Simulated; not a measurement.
# Charge state −1 of V_Si in Si3N4 (P6_3/m), part 2 of 2

How does the lattice of Si3N4 (P6_3/m) respond to V_Si at charge −1, and which states lie at the filling edge? The model is a cell of 126 host atoms with 1 Si taken out.

Plane-wave PAW DFT, PBEsol; relaxation and single points of a defect supercell at fixed charge in a uniform background.

So far: The starting structure; Relaxation, PBEsol.

### 3. Single point

Level of this step: plane-wave PAW DFT, PBEsol; single point of a charged defect supercell on the structure relaxed with PBEsol; PAW set soft_1.

Defect states can disperse in a cell of this size, so the energy is taken again at a 2×2×2 shifted mesh, on the relaxed structure. This run also reports how far each state near the gap is spread, and the spin density at the nuclei.

The sampling is now a 2×2×2 shifted mesh.

Input file qm1_M1.point/input.yaml:

```yaml
crystal:
  checkpoint: "../qm1_M1.relax.run"
  host: checkpoint
total_charge: -1
basis:
  ecutwfc: 420
  xc_grid: 2
hamiltonian:
  xc: pbesol
  pseudopotentials: { kind: paw, paw: { folder: soft_1 }, xc_functional: pbe }
kpoints:
  mp_grid: { grid: [2, 2, 2], shift: [0.5, 0.5, 0.5] }
magnetization:
  spin_polarized: true
  initial_magnetization: 1
  spin_locking: { lock_magnetization: hard }
scf:
  occupations: { method: fermi_dirac, width: 0.01 }
  max_iter: 100
output:
  forces: true
  eigenvalues: true
  charged_corrections:
    epsilon: [4.29, 4.29, 4.37]
    static_epsilon: [8.29, 8.29, 8.25]
    defect_position: [0.352834, 0.473222, 0.583333]
  eigenstates: { localisation: true }
  populations: true
  efg: {}
  band_densities: [{ bands: [v1, v1] }, { bands: [c1, c1] }]
  write_density: true
  write_potential: true
  volumetric_format: npy
  elf: true
checkpoint:
  read: "../qm1_M1.relax.run"
  write: "../qm1_M1.point.run"
  compress: false
  write_wavefunctions: false
  write_every: 100000
```

Run with:

```
$ dft run input.yaml --threads 4 --pin off --max-ram 15073MiB --backend cpu --events-out ev --progress --plain --runs-dir out
```

Numbers of over 12 decimals in the logs are rounded to 6 here.

Log:

```text
[...]
crystal.checkpoint: the structure is that of <dir>, a `relax` run, at its step 8: its result, under pbesol at a charge of -1 e; 125 atoms read, 0 with a starting moment; crystal.structure_sha256 for this input is
[...]
Crystal: 125 atoms, lattice volume = 1318.628 Å³
Basis set: ecut = 420 eV, 25805 PW (Γ), exchange–correlation on 180×180×120 points (8 copies of the dense FFT grid, shifted against one another)
Bands: 412, of which v1, the nominal top of the filled ones, is band 287 counted from 1 (286 counted from 0)
Symmetry: 1 space group operations
[...]
k-points: 4 of 8 (time reversal used)
[...]
Starting moments: Σ|m| = 1 μB on 125 of 125 sites; this step starts from the density that it was given
[...]
SCF iter  11: F=-60322.792045 eV  HF=-60322.792045 eV  |F-HF|=9.83e-9  |Δ(HF+E_count)|=   6.50e-9  Δρ=7.08e-7 (↑4.04e-7 ↓7.08e-7)  dr2=1.44e-8  dr2_m=1.78e-9  M=1.000 μB ∫|m|=2.713 μB  ethr=1.24e-11  ⟨swp⟩=8.0  Hψ=16522  notcnv=0
SCF 1 converged in 11 iterations: F = -60322.792045 eV  dr2 = 1.44e-8
[...]
SCF converged after 11 iterations
Stability checked in part: among states of this total moment the steps that led to this state did not find it unstable. No probe was made; neither looks for a lower state of another moment (fixed_total_moment; see scf.lower_state_search)
Magnetization: 1.0000 μB (287.0000 up, 286.0000 down)
Absolute magnetization: 2.7207 μB (∫|ρ↑−ρ↓|, with the PAW one-centre terms)
[...]
Per-site moments (μB) at R_I (Å): [(0.000159894, 0.714603), (0.00113346, 0.687458), (0.000183148, 0.714331), [... 122 left out ...]
Free energy (F): -60322.792045 eV
[...]
Internal energy: -60322.792038 eV  (E = F + TS)
E sigma→0 (E₀):  -60322.792041 eV
Entropy (-TS):   -0.000007 eV (-0.000 meV/atom)
Fermi energy:    8.113599 (↑ 8.081871, ↓ 8.113599) eV
[...]
--- Forces (eV/Å), atoms counted from 1 ---
  atom   1  Si    -0.00078964    -0.00517090     0.00239492
  atom   2  Si     0.00376747     0.01850819     0.00578768
  [... 43 atoms left out ...]
  atom  46  Si     0.02016148    -0.02367495    -0.02117243
  [... 4 atoms left out ...]
  atom  51  Si     0.00245400     0.04202472    -0.00311733
  [... 3 atoms left out ...]
  atom  55  Si    -0.02100259    -0.03355992    -0.00431212
  [... 5 atoms left out ...]
  atom  61  N     -0.00124802    -0.00218030     0.00579857
  [... 4 atoms left out ...]
  atom  66  N     -0.02521061    -0.00755030    -0.00511290
  [... 3 atoms left out ...]
  atom  70  N     -0.01101587     0.00275201     0.00195318
  [... 14 atoms left out ...]
  atom  85  Si    -0.00264258     0.01651260    -0.00493372
  [... 2 atoms left out ...]
  atom  88  Si     0.02077631    -0.01922030     0.01691359
  [... 23 atoms left out ...]
  atom 112  N     -0.00130490     0.00106768     0.00942893
  [... 13 atoms left out ...]
  max |Σ_I F_I| component: 3.34e-5 eV/Å
--- PAW observables at the nuclei: V_zz in 10²¹ V/m², potentials from the cell's mean, atoms counted from 1 ---
  [... 2 lines on atoms farther from the defect left out ...]
  atom   2  Si V_zz =    -2.838739   η = 0.2241   by run symmetry: allowed
            electrostatic potential = -1360.228565 V   contact ρ = 12820.676710 e/Å³   contact ρ_s (e/Å³): all electrons -0.082147, valence -0.078948
  [... 86 lines on atoms farther from the defect left out ...]
  atom  46  Si V_zz =    -2.470027   η = 0.4788   by run symmetry: allowed
[...]
atom  51  Si V_zz =    +2.612200   η = 0.5693   by run symmetry: allowed
[...]
atom  55  Si V_zz =    -1.846616   η = 0.0599   by run symmetry: allowed
[...]
atom  61  N  V_zz =    +1.861849   η = 0.5201   by run symmetry: allowed
[...]
atom  66  N  V_zz =    +4.777338   η = 0.8352   by run symmetry: allowed
[...]
atom  70  N  V_zz =    -2.832429   η = 0.8948   by run symmetry: allowed
[...]
atom  85  Si V_zz =    -2.965087   η = 0.2194   by run symmetry: allowed
[...]
atom  88  Si V_zz =    -2.557833   η = 0.4125   by run symmetry: allowed
[...]
atom 112  N  V_zz =    -2.234503   η = 0.7933   by run symmetry: allowed
[...]
F Makov-Payne    = n/a  (the rows are of the electrons' constant alone; dft place-levels tells what screens the charge)
[...]
--- Band table (eV; the first three rows and the last of 8) ---
[...]
[... further k-points left out ...]
--- Löwdin populations: 125 sites ---
  site symbol       q [e]    m [muB]
     0     Si      2.6495     0.0001
     1     Si      2.6625    -0.0074
  [... 43 atoms left out ...]
    45     Si      2.6671    -0.0077
  [... 4 atoms left out ...]
    50     Si      2.6594    -0.0096
  [... 3 atoms left out ...]
    54     Si      2.6569    -0.0144
  [... 5 atoms left out ...]
    60      N      5.6157     0.8198
  [... 4 atoms left out ...]
    65      N      5.7033    -0.5181
  [... 3 atoms left out ...]
    69      N      5.7665     0.2797
  [... 14 atoms left out ...]
    84     Si      2.6639    -0.0064
  [... 2 atoms left out ...]
    87     Si      2.6685    -0.0065
  [... 23 atoms left out ...]
   111      N      5.7763     0.2210
  [... 13 atoms left out ...]
  spilling = 0.014207 (of n_electrons = 573.000000)
--- Band densities, each state counted as filled ---
  window                                       electrons  max residual (eV)  cut levels
  bands: [v1, v1]                    1.000000 + 1.000000             8.5e-5           0
  bands: [c1, c1]                    1.000000 + 1.000000             9.4e-5           0
```

It took 9.3 min on 4 threads of Arm Neoverse V2, shared host; peak memory 9.8 GiB.

In the SCF lines HF is the Harris–Foulkes energy and dr2 the Hartree energy of the density residual, in eV; the loop may stop once dr2 is under the threshold and the program's other checks hold. Hψ counts applications of the Hamiltonian.

Under PBEsol at a 2×2×2 shifted mesh the largest force component on this structure is 0.05 eV/Å.

From eigenstates.tsv, first k-point; energies on the run's zero. The participation number counts the atoms that a state is spread over, of 125; bands count from 0.

```tsv
spin	band	energy (eV)	occupation	participation	largest share on	share
down	280	7.529	1.00	41.3	N63	0.06
down	281	7.565	1.00	57.5	N107	0.06
down	282	7.653	1.00	23.0	N112	0.12
down	283	7.703	1.00	11.0	N112	0.21
down	284	7.892	1.00	11.9	N112	0.17
down	285	7.991	1.00	14.1	N112	0.16
down	286	8.216	0.00	5.2	N61	0.40
down	287	8.352	0.00	6.4	N61	0.28
down	288	12.446	0.00	90.6	Si3	0.02
down	289	12.540	0.00	107.8	Si52	0.02
down	290	12.559	0.00	85.3	Si99	0.03
up	281	7.513	1.00	39.8	N22	0.07
up	282	7.553	1.00	32.5	N66	0.09
up	283	7.618	1.00	31.0	N112	0.10
up	284	7.686	1.00	12.9	N112	0.22
up	285	7.736	1.00	21.3	N112	0.14
up	286	7.809	1.00	15.5	N70	0.17
up	287	8.334	0.00	4.3	N66	0.46
up	288	12.443	0.00	90.8	Si3	0.02
up	289	12.536	0.00	106.6	Si52	0.02
up	290	12.557	0.00	84.9	Si99	0.03
up	291	12.715	0.00	75.0	Si47	0.03
```

Under PBEsol at the first k-point of a 2×2×2 shifted mesh, the highest filled state is spin down, spread over 14 of 125 atoms, and the lowest empty one, 0.23 eV above it, is spin down, spread over 5 of 125 atoms.

Löwdin populations of the atoms near the centre, and their excess over far atoms of the same element, which can also hold differences between inequivalent host sites (the log counts sites from 0):

```tsv
atom	distance from the centre (Å)	electrons	excess
N61	1.78	5.616	-0.291
N112	1.81	5.776	-0.131
N70	1.82	5.767	-0.140
N66	1.85	5.703	-0.204
Si85	2.86	2.664	0.015
Si2	2.87	2.663	0.013
Si51	2.95	2.659	0.010
Si55	3.00	2.657	0.008
```

The largest moments in the atoms' spheres: N61 0.54, N66 -0.32, N70 0.17, N112 0.14, N75 0.05, N35 0.04 μB.

Spin density in the ab plane at fractional z = 0.583, through the centre, with atoms of Si and N within 0.45 Å of it.

Values in units of 1e-1 e/Å³, 13 rows by 16 columns, each cell a mean:
```
 0.0  0.0  0.0  0.0  0.0  0.0  0.0  0.0  0.0  0.0  0.0  0.0  0.0  0.0  0.0  0.0
 0.0  0.0  0.0  0.0  0.0  0.0  0.0  0.0  0.0  0.0  0.0  0.0  0.0  0.0  0.0  0.0
 0.0  0.0  0.0  0.0  0.0  0.0  0.0  0.0  0.0  0.0  0.0  0.0  0.0  0.0  0.0  0.0
 0.0  0.0  0.0  0.0  0.0  0.0  0.0  0.0 -0.1  0.0  0.0  0.0  0.0  0.0  0.0  0.0
 0.0  0.0  0.0  0.0  0.0  0.0  0.0  0.0  0.0  0.0  0.0  0.0  0.0  0.0  0.0  0.0
 0.0  0.0  0.0  0.0 -0.1  0.0  0.0  0.0  0.0  0.0  0.0  0.0  0.0  0.0  0.0  0.0
 0.0  0.0  0.0 -2.4 -1.3  0.0  0.0  0.0  0.0  0.0  0.0  0.0  0.0  0.0  0.0  0.0
 0.0 -0.2 -2.4 -1.5 -0.2  0.8  0.5  0.0  0.0  0.0  0.0  0.0  0.0  0.0 -0.1  0.0
 0.0 -0.1 -0.3  0.0  0.5  4.7  0.4  0.0  0.0  0.0  0.0  0.0  0.0  0.0  0.0  0.0
 0.0  0.0  0.0  0.0  0.4  1.2  0.1  0.0  0.0  0.0  0.0  0.0  0.0  0.0  0.0  0.0
 0.0  0.0  0.0  0.0  0.1  0.0  0.0  0.0  0.0  0.0  0.0  0.0  0.0  0.0  0.0  0.0
 0.0  0.0  0.0  0.5  0.2  0.0  0.0  0.0  0.0  0.0  0.0  0.0  0.0  0.0 -0.1  0.0
 0.0  0.0  0.2  0.1  0.0  0.0  0.0  0.0  0.0  0.0  0.0  0.0  0.0  0.0  0.0  0.0
```
Columns run along a (13.2 Å), rows up along b (13.2 Å). Atoms in or near the plane, at fractional coordinates: Si at (0.02, 0.81), Si at (0.69, 0.14), Si at (0.19, 0.22), Si at (0.53, 0.88), Si at (0.86, 0.55), Si at (0.12, 0.65), Si at (0.46, 0.32), Si at (0.79, 0.98), N at (0.00, 0.67), N at (0.34, 0.33), N at (0.67, 0.00), N at (0.20, 0.44), N at (0.55, 0.12), N at (0.88, 0.79) and more.

ELF in the ab plane at fractional z = 0.583, through the centre, with atoms of Si and N within 0.45 Å of it. It is the smooth field of the valence electrons, not physical close to the nuclei.

Values, 13 rows by 16 columns, each cell a mean:
```
0.03 0.06 0.10 0.06 0.05 0.06 0.03 0.08 0.16 0.71 0.63 0.59 0.25 0.18 0.06 0.06
0.19 0.23 0.10 0.23 0.43 0.29 0.07 0.22 0.27 0.43 0.20 0.13 0.15 0.17 0.54 0.59
0.30 0.21 0.27 0.64 0.61 0.39 0.08 0.36 0.70 0.75 0.39 0.03 0.17 0.61 0.56 0.67
0.74 0.50 0.53 0.78 0.56 0.09 0.11 0.66 0.61 0.52 0.10 0.06 0.24 0.68 0.51 0.53
0.62 0.47 0.23 0.20 0.04 0.01 0.05 0.22 0.25 0.08 0.07 0.05 0.05 0.12 0.38 0.67
0.25 0.20 0.15 0.13 0.20 0.03 0.03 0.04 0.03 0.15 0.22 0.07 0.14 0.23 0.38 0.43
0.06 0.09 0.43 0.64 0.65 0.06 0.03 0.04 0.46 0.60 0.67 0.10 0.19 0.48 0.74 0.52
0.04 0.23 0.65 0.64 0.39 0.42 0.49 0.28 0.80 0.65 0.47 0.04 0.41 0.70 0.55 0.37
0.06 0.11 0.39 0.30 0.61 0.52 0.77 0.30 0.42 0.25 0.04 0.04 0.33 0.51 0.29 0.06
0.06 0.06 0.18 0.30 0.72 0.53 0.33 0.21 0.11 0.15 0.14 0.09 0.09 0.05 0.04 0.09
0.20 0.14 0.25 0.53 0.47 0.11 0.09 0.12 0.48 0.75 0.51 0.20 0.20 0.18 0.56 0.63
0.10 0.15 0.67 0.54 0.68 0.10 0.05 0.45 0.57 0.70 0.45 0.47 0.18 0.63 0.53 0.68
0.02 0.30 0.69 0.56 0.19 0.07 0.06 0.34 0.47 0.35 0.61 0.72 0.40 0.59 0.55 0.20
```
Columns run along a (13.2 Å), rows up along b (13.2 Å). Atoms in or near the plane, at fractional coordinates: Si at (0.02, 0.81), Si at (0.69, 0.14), Si at (0.19, 0.22), Si at (0.53, 0.88), Si at (0.86, 0.55), Si at (0.12, 0.65), Si at (0.46, 0.32), Si at (0.79, 0.98), N at (0.00, 0.67), N at (0.34, 0.33), N at (0.67, 0.00), N at (0.20, 0.44), N at (0.55, 0.12), N at (0.88, 0.79) and more.

ELF of down spins in the ab plane at fractional z = 0.583, through the centre, with atoms of Si and N within 0.45 Å of it. It is the smooth field of the valence electrons, not physical close to the nuclei.

Ten even steps from '0' (0.00) to '9' (0.92), each cell a mean:
```
0000011100000000000126875796231210000
0000000000000000012127876542222100111
2122210012332100122223321112210024664
2122201477775201221367642000001478887
2211115863685101236988873000026743895
5663138855873000368626851000147757863
9875258988630001588767410000147875348
2687234542100001466652000000013311376
5873321110000000011110000000000114885
5521221000000000000000000000012225887
1122110124420000000001233200122222331
0000013678840000000257777300121357652
0001367579830000002784477300125888884
0002585368511333115874785100258724862
0002688873146787437998752001478767520
0001465312783599423553200001356653100
0000011138984795221210000000011110000
0000122148975542222100110000000000000
2001222324421112210025653122210001233
4101212577531000002688885112210157777
3001248988851000137635983321102685377
1001488437730000268658843665215874686
0003687676300000268874358887436998752
0002566641000000023211574378523553200
```
Columns run along a (13.2 Å), rows up along b (13.2 Å). Atoms in or near the plane, at fractional coordinates: Si at (0.02, 0.81), Si at (0.69, 0.14), Si at (0.19, 0.22), Si at (0.53, 0.88), Si at (0.86, 0.55), Si at (0.12, 0.65), Si at (0.46, 0.32), Si at (0.79, 0.98), N at (0.00, 0.67), N at (0.34, 0.33), N at (0.67, 0.00), N at (0.20, 0.44), N at (0.55, 0.12), N at (0.88, 0.79) and more.

From the caveats of place-levels on the PBEsol run of this state at a 2×2×2 shifted mesh, each cut to its opening words:

- charge −1 (1 μB): it parts from the run at its places by a charge that spreads by about 3.4 Å along one vector (1.5 Å or more is wide), by its potential at epsilon [4.29, 4.29, [...]

### 4. Summary of results

- charge: −1
- total moment: 1.00 μB, locked in the input
- energy over the lowest state of this charge, uncorrected: 0.07 eV
- energy gained in the first finished relaxation of this state as set up: 5.82 eV, from the randomly displaced start
- largest displacement from the ideal sites: 0.20 Å
- atoms nearest to the centre: N 1.78, N 1.81, N 1.82, N 1.85, Si 2.86, Si 2.87 Å
- correction by place-levels, image charge and alignment (PBEsol): 0.39 eV
- highest filled state at the first k-point: spin down, spread over 14 of 125 atoms
- lowest empty state at the first k-point: 0.23 eV above it, spin down, spread over 5 of 125 atoms
- largest moment in an atom's sphere: 0.54 μB on N61

**Reading.** With three holes on this vacancy, spin 3/2 (3 μB) is the likely ground state, so this state at a lower moment may be an excited one. place-levels (PBEsol) holds charge −1 at 3 μB (lowest) and 1 μB (0.07 eV over the lowest), and puts (0/−1) at 0.16 eV and (−1/−2) at 0.97 eV above the valence top, with a gap of 4.19 eV. At charge −1 the cell relaxes by 5.82 eV from its start (a figure that depends in part on that start) in its first finished relaxation; after the last one (PBEsol) atoms stand up to 0.20 Å from the ideal sites; at the first k-point the highest filled state is spread over 14 of 125 atoms and the lowest empty one lies 0.23 eV above it. Another run of this charge, with another spin or start, lies 0.07 eV lower under PBEsol at a 2×2×2 shifted mesh, a margin that sampling or further relaxation can turn. The energy fell by 5.825 eV from the randomly displaced start; against the sites as typed, N66 ends farthest off, by 0.20 Å. What this leaves open: the images are only 8.7 Å apart; PBEsol makes the gap too small and tends to spread out bound carriers.

[Logs are printed without paths, hosts, clocks, repeated set-up lines and the standing remarks that a program may print on its own settings, such as how far it seeks lower states.]

[Hosts, paths, dates, database ids (printed as entryN), source tags and the programs' standing remarks are cut or masked in the printed files.]

[A defect's name tells the site on which it was built; relaxed atoms can leave that site.]

[For some hosts the program warned that the k-mesh of the response run may be too coarse for force constants and the static dielectric constant; such warnings are not shown here.]
